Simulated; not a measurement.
# CaS (Oldhamite): the PBE gap against the wavefunction cutoff

Aim: see how gap, energy and time of CaS (Oldhamite) follow the wavefunction cutoff.

Program: an electronic-structure code. Level of theory: DFT, PBE, plane waves, PAW; PAW set soft_1. Results are calculated unless marked as measured.

Report form: the programs' logs are mostly left out.

The database entry behind the starting cell differs from later determinations by our own check (0.1 to 0.3 % short, probably kX units), so it need not match the best structure at ambient conditions.

## 1. The structure

Symmetry: Fm-3m, No. 225, cubic system. The conventional cell has a = 5.686 Å, b = 5.686 Å, c = 5.686 Å, α = 90.00°, β = 90.00°, γ = 90.00°. Nearest to Ca lie 6 S at 2.84 Å. Nearest to S lie 6 Ca at 2.84 Å. Farther neighbours and most contacts between anions are not listed.

The cell and positions come from the Crystallography Open Database and are kept as given unless a step says otherwise.

## 2. Wavefunction cutoff: 190 eV

File input.yaml:

```yaml
crystal:
  lattice:
    - [0.0, 2.843, 2.843]
    - [2.843, 0.0, 2.843]
    - [2.843, 2.843, 0.0]
  atoms:
    - { symbol: Ca, position: [0.0, 0.0, 0.0] }
    - { symbol: S, position: [0.5, 0.5, 0.5] }
kpoints:
  mp_grid: { grid: [8, 8, 8] }
  band_path:
    path:
      - [0.0, 0.0, 0.0]
      - [0.5, 0.0, 0.5]
      - [0.625, 0.25, 0.625]
      - [0.375, 0.375, 0.75]
      - [0.5, 0.5, 0.5]
      - [0.5, 0.25, 0.75]
    npoints: 1
hamiltonian:
  xc: pbe
  pseudopotentials: { kind: paw, paw: { folder: soft_1 } }
scf:
  occupations: { method: fermi_dirac, width: 0.02 }
  n_extra_bands: 4
  max_iter: 80
output:
  eigenvalues: true
basis:
  ecutwfc: 190.0
```

Command:

```
$ dft run input.yaml --threads 24 --pin off --max-ram 82944MiB --backend cuda --events-out ev --progress --plain --runs-dir out --devices 1 --max-vram 78GiB
```

The job ended after 1.6 s (1 × NVIDIA GB200 (shared by 2 runs) with 24 threads of Arm Neoverse V2, shared host; peak memory 0.98 GiB).

Numbers from this step:

| Property | Result |
| --- | --- |
| gap | 2.545 eV |
| valence top at | Γ |
| conduction bottom at | X |
| least direct gap | 3.327 eV |

The gap is indirect, with the least direct gap 0.78 eV higher.

## 3. Wavefunction cutoff: 290 eV

Edit input.yaml of step 2 so:

```diff
@@ -23,3 +23,3 @@
 scf:
-  occupations: { method: fermi_dirac, width: 0.02 }
+  occupations: { method: fixed }
   n_extra_bands: 4
@@ -29,2 +29,2 @@
 basis:
-  ecutwfc: 190.0
+  ecutwfc: 290.0
```

Wall time 1.6 s (1 × NVIDIA GB200 (shared by 2 runs) with 24 threads); peak memory 0.93 GiB; 1.6 s of CPU time.

Numbers from this step:

| Property | Result |
| --- | --- |
| gap | 2.356 eV |
| valence top at | Γ |
| conduction bottom at | X |
| least direct gap | 3.166 eV |

The gap is 2.356 eV, −0.189 eV from the run before at this level.

## 4. Wavefunction cutoff: 420 eV (the default)

input.yaml, the sections that differ from step 3:

```yaml
kpoints:
  mp_grid: { grid: [8, 8, 8] }
  band_path:
    path:
      - [[0.0, 0.0, 0.0], [0.5, 0.0, 0.5], [0.625, 0.25, 0.625]]
      - [[0.375, 0.375, 0.75], [0.0, 0.0, 0.0], [0.5, 0.5, 0.5], [0.5, 0.25, 0.75], [0.5, 0.0, 0.5]]
    npoints: 10
scf:
  occupations: { method: fermi_dirac, width: 0.02 }
  n_extra_bands: 4
# crystal, hamiltonian, output: as in step 3
# basis: removed
```

The job ended after 2.2 s (1 × NVIDIA GB200 (shared by 2 runs) with 24 threads; peak memory 0.97 GiB; 2 s of CPU time).

This step gave:

```yaml
gap: 2.350 eV
valence_top_at: Γ
conduction_bottom_at: X
least_direct_gap: 3.160 eV
```

The gap is 2.350 eV, −0.006 eV from the run before at this level.

## 5. Wavefunction cutoff: 630 eV

input.yaml, the sections that differ from step 4:

```yaml
kpoints:
  mp_grid: { grid: [8, 8, 8] }
  band_path:
    path:
      - [0.0, 0.0, 0.0]
      - [0.5, 0.0, 0.5]
      - [0.625, 0.25, 0.625]
      - [0.375, 0.375, 0.75]
      - [0.5, 0.5, 0.5]
      - [0.5, 0.25, 0.75]
    npoints: 1
scf:
  occupations: { method: fixed }
  n_extra_bands: 4
  max_iter: 80
basis:
  ecutwfc: 630.0
# crystal, hamiltonian, output: as in step 4
```

It took 1.6 s on 1 × NVIDIA GB200 (shared by 2 runs) with 24 threads; peak memory 0.98 GiB; 1.7 s of CPU time.

This step gave:

| Property | Result |
| --- | --- |
| gap | 2.350 eV |
| valence top at | Γ |
| conduction bottom at | X |
| least direct gap | 3.160 eV |

The gap is 2.350 eV, as in the run before at this level.

## 6. The series

Differences are against the last row; a negative gap means that bands overlap, and a run with a band path holds that path's time. Times are wall times on 1 × NVIDIA GB200 (shared by 2 runs) with 24 threads of Arm Neoverse V2, shared host, good to a factor of about two.

```tsv
wavefunction cutoff	gap (eV)	direct gap (eV)	gap error (eV)	energy error (meV/atom)	irreducible k	time
190 eV	2.545	3.327	+0.195	+887.3	29	1.6 s
290 eV	2.356	3.166	+0.006	+17.1	29	1.6 s
420 eV	2.350	3.160	+0.0001	+0.2	29	2.2 s
630 eV	2.350	3.160	+0.000	+0.0	29	1.6 s
```

## 7. Results

```json
{
  "190 eV": "2.545 eV",
  "290 eV": "2.356 eV",
  "420 eV": "2.350 eV",
  "630 eV": "2.350 eV"
}
```

What this shows: The gap holds to 0.02 eV from 290 eV on. At 190 eV the gap is off by +0.195 eV and the energy by +887 meV/atom.

[Paths, hosts, dates, memory and timing lines, banners, echoed tables and standing remarks are left out of the program output.]

[Logs are printed without paths, hosts, clocks, repeated set-up lines and the standing remarks that a program may print on its own settings, such as how far it seeks lower states.]

[Runs of the session that timed out or met a known fault of the program may be left out.]

[Cells called generated may have been cut or substituted from an entry of the Crystallography Open Database or the Materials Project.]

[Hosts, paths, dates, database ids (printed as entryN), source tags and the programs' standing remarks are cut or masked in the printed files.]
